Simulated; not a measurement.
# Collinear magnetic orders of SrFeO3

A self-consistent run ends on one state, which hangs on the start. Several orders of SrFeO3 are therefore started and their energies compared.

Main program and level: unnamed code; r²SCAN with U = 2.25 eV on Fe d; plane-wave spin-polarised DFT, collinear, default PAW files, self-consistent single point.

**Measured values to reproduce.**

For SrFeO3, cubic perovskite (floating-zone crystal annealed at 5 kbar oxygen, 2 K), “Neutron diffraction study of spin and charge ordering in SrFeO(3-delta)” (2012, arxiv:1207.0921) gives, by single-crystal neutron diffraction: moment (ordered Fe4+ moment in helical phase I) 2.96 ± 0.012 μB.

Report form: the programs' logs are mostly left out.

In doubt: couplings from runs with rigid moments are approximate, which bears on exchange couplings and what follows from them.

## 1. Set-up

Symmetry: Pm-3m, No. 221, cubic system. Conventional cell: a = 3.829 Å, b = 3.829 Å, c = 3.829 Å, α = 90.00°, β = 90.00°, γ = 90.00°. Sr has 12 O at 2.71 Å nearest. Fe has 6 O at 1.91 Å nearest. Nearest to O lie 2 Fe at 1.91 Å and 4 Sr at 2.71 Å. Farther neighbours and most contacts between anions are not listed.

## 2. Run 1 (ferro +)

A self-consistent run from these starting moments shows which magnetic state they lead to.

All moments start parallel, the simplest order.

Contents of input.yaml:

```yaml
crystal:
  lattice:
    - [3.8288137933, 0.0, 0.0]
    - [0.0, 3.8288137933, 0.0]
    - [0.0, 0.0, 3.8288137933]
  atoms:
    - { symbol: Sr, position: [0.0, 0.0, 0.0] }
    - { symbol: Fe, position: [0.5, 0.5, 0.5], spin: 4.0 }
    - { symbol: O, position: [0.0, 0.5, 0.5] }
    - { symbol: O, position: [0.5, 0.0, 0.5] }
    - { symbol: O, position: [0.5, 0.5, 0.0] }
magnetization:
  spin_polarized: true
kpoints:
  mp_grid: { grid: [8, 8, 8] }
hamiltonian:
  xc: r2scan
  hubbard:
    sites: [{ species: Fe, l: d, u_eff: 2.25 }]
    projectors: ortho-atomic
scf:
  occupations: { method: fermi_dirac, width: 0.1 }
checkpoint:
  write: ground.run
  compress: false
  write_wavefunctions: false
  write_every: 100000
```

On the command line:

```bash
$ dft run input.yaml --threads 4 --pin off --max-ram 8192MiB --backend cpu --events-out ev --progress --plain --runs-dir out
```

Wall time 70 s (4 threads of Arm Neoverse V2, shared host); peak memory 1.1 GiB.

Site moment by atom:

```
atom  site moment (μB)
 Sr1              0.00
 Fe2              3.44
  O3              0.08
  O4              0.08
  O5              0.08
```

The run ends ferromagnetic, with moments up to 3.44 μB.

## 3. Order 2, typed as antiferro q=(1/2,1/2,1/2) +−

Wavevectors q are in fractions of the reciprocal vectors of the first cell as typed.

Now an order with opposed moments, at the same cutoff and smearing.

To compare like with like, the orbital state of the lowest run so far is carried over.

This order needs a doubled cell of 10 atoms.

Contents of input.yaml:

```yaml
crystal:
  lattice:
    - [7.6576275866, 0.0, 0.0]
    - [3.8288137933, 3.8288137933, 0.0]
    - [3.8288137933, 0.0, 3.8288137933]
  atoms:
    - { symbol: Sr, position: [0.0, 0.0, 0.0] }
    - { symbol: Sr, position: [0.5, 0.0, 0.0] }
    - { symbol: Fe, position: [0.75, 0.5, 0.5], spin: 4.0 }
    - { symbol: Fe, position: [0.25, 0.5, 0.5], spin: -4.0 }
    - { symbol: O, position: [0.5, 0.5, 0.5] }
    - { symbol: O, position: [0.0, 0.5, 0.5] }
    - { symbol: O, position: [0.0, 0.0, 0.5] }
    - { symbol: O, position: [0.5, 0.0, 0.5] }
    - { symbol: O, position: [0.0, 0.5, 0.0] }
    - { symbol: O, position: [0.5, 0.5, 0.0] }
magnetization:
  spin_polarized: true
kpoints:
  mp_grid: { grid: [4, 8, 8] }
hamiltonian:
  xc: r2scan
  hubbard:
    occupation_matrices:
      a1_more:
        matrix:
          - [0.8825, 0.0, 0.0, 0.0, 0.0]
          - [0.0, 0.9963, 0.0, 0.0, 0.0]
          - [0.0, 0.0, 0.9963, 0.0, 0.0]
          - [0.0, 0.0, 0.0, 0.8825, 0.0]
          - [0.0, 0.0, 0.0, 0.0, 0.9963]
      a1_less:
        matrix:
          - [0.3342, 0.0, 0.0, 0.0, 0.0]
          - [0.0, 0.1873, 0.0, 0.0, 0.0]
          - [0.0, 0.0, 0.1873, 0.0, 0.0]
          - [0.0, 0.0, 0.0, 0.3342, 0.0]
          - [0.0, 0.0, 0.0, 0.0, 0.1873]
    sites:
      - { site: 2, l: d, u_eff: 2.25, starting_ns: [{ spin: up, occupation_matrix: a1_more }, { spin: down, occupation_matrix: a1_less }] }
      - { site: 3, l: d, u_eff: 2.25, starting_ns: [{ spin: up, occupation_matrix: a1_less }, { spin: down, occupation_matrix: a1_more }] }
    projectors: ortho-atomic
scf:
  occupations: { method: fermi_dirac, width: 0.1 }
  lower_state_search: "off"
checkpoint:
  write: ground.run
  compress: false
  write_wavefunctions: false
  write_every: 100000
```

The job ended after 11 s (4 threads; peak memory 1 GiB; 42 s of CPU time).

Site moment by atom:

```
atom  site moment (μB)
 Sr1              0.00
 Sr2              0.00
 Fe3              3.27
 Fe4             -3.27
  O5              0.00
  O6              0.00
  O7              0.00
  O8              0.00
  O9              0.00
 O10              0.00
```

The run ends antiferromagnetic, with moments up to 3.27 μB, 74.4 meV an atom above the first run in free energy.

## 4. Order 3, typed as antiferro q=(0,0,1/2) +−

The shells start from the occupation matrices of the lowest run so far, in the hope that the orders share one orbital state.

The cell is doubled to 10 atoms to hold this order.

This run holds the same structure in another cell (a 7.658 → 3.829 Å, b 5.415 → 3.829 Å, c 5.415 → 7.658 Å, α 60.0 → 90.0°, β 45.0 → 90.0°, γ 45.0 → 90.0°).

input.yaml, the sections that differ from step 3:

```yaml
crystal:
  lattice:
    - [3.8288137933, 0.0, 0.0]
    - [0.0, 3.8288137933, 0.0]
    - [0.0, 0.0, 7.6576275866]
  atoms:
    - { symbol: Sr, position: [0.0, 0.0, 0.0] }
    - { symbol: Sr, position: [0.0, 0.0, 0.5] }
    - { symbol: Fe, position: [0.5, 0.5, 0.25], spin: 4.0 }
    - { symbol: Fe, position: [0.5, 0.5, 0.75], spin: -4.0 }
    - { symbol: O, position: [0.0, 0.5, 0.25] }
    - { symbol: O, position: [0.0, 0.5, 0.75] }
    - { symbol: O, position: [0.5, 0.0, 0.25] }
    - { symbol: O, position: [0.5, 0.0, 0.75] }
    - { symbol: O, position: [0.5, 0.5, 0.0] }
    - { symbol: O, position: [0.5, 0.5, 0.5] }
kpoints:
  mp_grid: { grid: [8, 8, 4] }
# magnetization, hamiltonian, scf, checkpoint: as in step 3
```

Run time: 19 s. Hardware: 4 threads; peak memory 1.1 GiB; 73 s of CPU time.

Site moment by atom:

```
atom  site moment (μB)
 Sr1              0.00
 Sr2              0.00
 Fe3              3.38
 Fe4             -3.38
  O5              0.06
  O6             -0.06
  O7              0.06
  O8             -0.06
  O9              0.00
 O10              0.00
```

The run ends antiferromagnetic, with moments up to 3.38 μB, 18.2 meV an atom above the first run in free energy.

## 5. Start 4: antiferro q=(0,1/2,1/2) +−

To compare like with like, the orbital state of the lowest run so far is carried over.

The cell is doubled to 10 atoms to hold this order.

This run holds the same structure in another cell (b 3.829 → 7.658 Å, c 7.658 → 5.415 Å, α 90.0 → 45.0°).

input.yaml, the sections that differ from step 4:

```yaml
crystal:
  lattice:
    - [3.8288137933, 0.0, 0.0]
    - [0.0, 7.6576275866, 0.0]
    - [0.0, 3.8288137933, 3.8288137933]
  atoms:
    - { symbol: Sr, position: [0.0, 0.0, 0.0] }
    - { symbol: Sr, position: [0.0, 0.5, 0.0] }
    - { symbol: Fe, position: [0.5, 0.0, 0.5], spin: 4.0 }
    - { symbol: Fe, position: [0.5, 0.5, 0.5], spin: -4.0 }
    - { symbol: O, position: [0.0, 0.0, 0.5] }
    - { symbol: O, position: [0.0, 0.5, 0.5] }
    - { symbol: O, position: [0.5, 0.75, 0.5] }
    - { symbol: O, position: [0.5, 0.25, 0.5] }
    - { symbol: O, position: [0.5, 0.25, 0.0] }
    - { symbol: O, position: [0.5, 0.75, 0.0] }
kpoints:
  mp_grid: { grid: [8, 4, 8] }
# magnetization, hamiltonian, scf, checkpoint: as in step 4
```

The job ended after 19 s (4 threads; peak memory 1.2 GiB).

The run ends antiferromagnetic, with moments up to 3.33 μB, 39.8 meV an atom above the first run in free energy.

## 6. Ranking

Lowest of the starts tried; no proof of the ground state. Ranking, by row:

```
                 typed order        final state  order kept  energy over the lowest (meV an atom)  energy (meV a magnetic atom)  largest moment (μB)  net moment (μB a cell)  atoms
                     ferro +      ferromagnetic         yes                                     0                             0                3.441                   4.004      5
    antiferro q=(0,0,1/2) +-  antiferromagnetic         yes                                 18.17                         90.87                3.382                       0     10
  antiferro q=(0,1/2,1/2) +-  antiferromagnetic         yes                                 39.78                         198.9                3.334                       0     10
antiferro q=(1/2,1/2,1/2) +-  antiferromagnetic         yes                                 74.38                         371.9                3.266                       0     10
```

## 7. Against a Heisenberg model

Couplings from a run on the lowest state (rigid moments), the nearest shells, then any above a tenth of the largest J:

```
 pair  distance (Å)  mean J (meV)  range within the shell (meV)
Fe–Fe          3.83          22.8                             0
Fe–Fe          5.41         -1.59                             0
Fe–Fe          6.63      -0.00442                             0
Fe–Fe          7.66       0.00959                             0
Fe–Fe          8.56        -0.131                             0
Fe–Fe          9.38        0.0133                             0
```

With E = −Σ J e·e over ordered pairs, summed pair by pair out to 10.83 Å, the orders cost (meV a magnetic atom):

```
                 typed order  self-consistent  from the couplings
                     ferro +              0.0                 0.0
    antiferro q=(0,0,1/2) +-             90.9                64.0
  antiferro q=(0,1/2,1/2) +-            198.9               153.1
antiferro q=(1/2,1/2,1/2) +-            371.9               267.1
```

## 8. What came out

```yaml
lowest_state_found: ferromagnetic (typed ferro +)
largest_site_moment_in_that_state: 3.44 μB
net_moment_a_cell_in_that_state: 4 μB
next_state: antiferromagnetic, 90.9 meV a magnetic atom higher
```

In words: Of the runs that finished, the ferromagnetic state from the start «ferro +» lies lowest, with moments up to 3.44 μB, 91 meV a magnetic atom below the next, an antiferromagnetic state. The moments on Fe change by no more than 6 % between the orders, so they keep their size. The couplings rank the orders as the self-consistent runs do; the largest miss is 105 meV, on an order at 372 meV.

**Limits.** Only free energies at a smearing of 0.1 eV are compared; with states at the Fermi level the differences shift at zero width. Only 4 distinct end states were reached, which is no proof of the ground state: further patterns and wavevectors are not in the ranking. Computed site moments are spin alone, inside a sphere; measured ones hold the orbital part as well. The cell is a computed entry of a database, at its computed volume; whether it is the phase that this substance takes at low temperature was not checked, so the results belong to this structure alone. This state has no gap, for one spin at least. Whether the real crystal is a metal was not checked: correlation or a distortion that this level or cell lacks can open a gap in such compounds, and a U can create order in a metal.

Computed beside measured:

| quantity | measured | r²SCAN with U = 2.25 eV on Fe d |
| --- | --- | --- |
| moment (Fe) (μB) | 2.96 | 3.44 (+16.3 %) |

Measured values from arxiv:1207.0921 (2012).

Verdict: The moment is off by +16.3 %. No cell relaxation is part of this session.

[Logs and program files are shortened in this print: banners, set-up blocks, solver, clock and traceback lines can be left out without a mark of their own.]

[Logs are printed without paths, hosts, clocks, repeated set-up lines and the standing remarks that a program may print on its own settings, such as how far it seeks lower states.]

[Hosts, paths, dates, database ids (printed as entryN), source tags and the programs' standing remarks are cut or masked in the printed files.]

[Where a cell is said to come from a database of computed structures, the database is the Materials Project.]
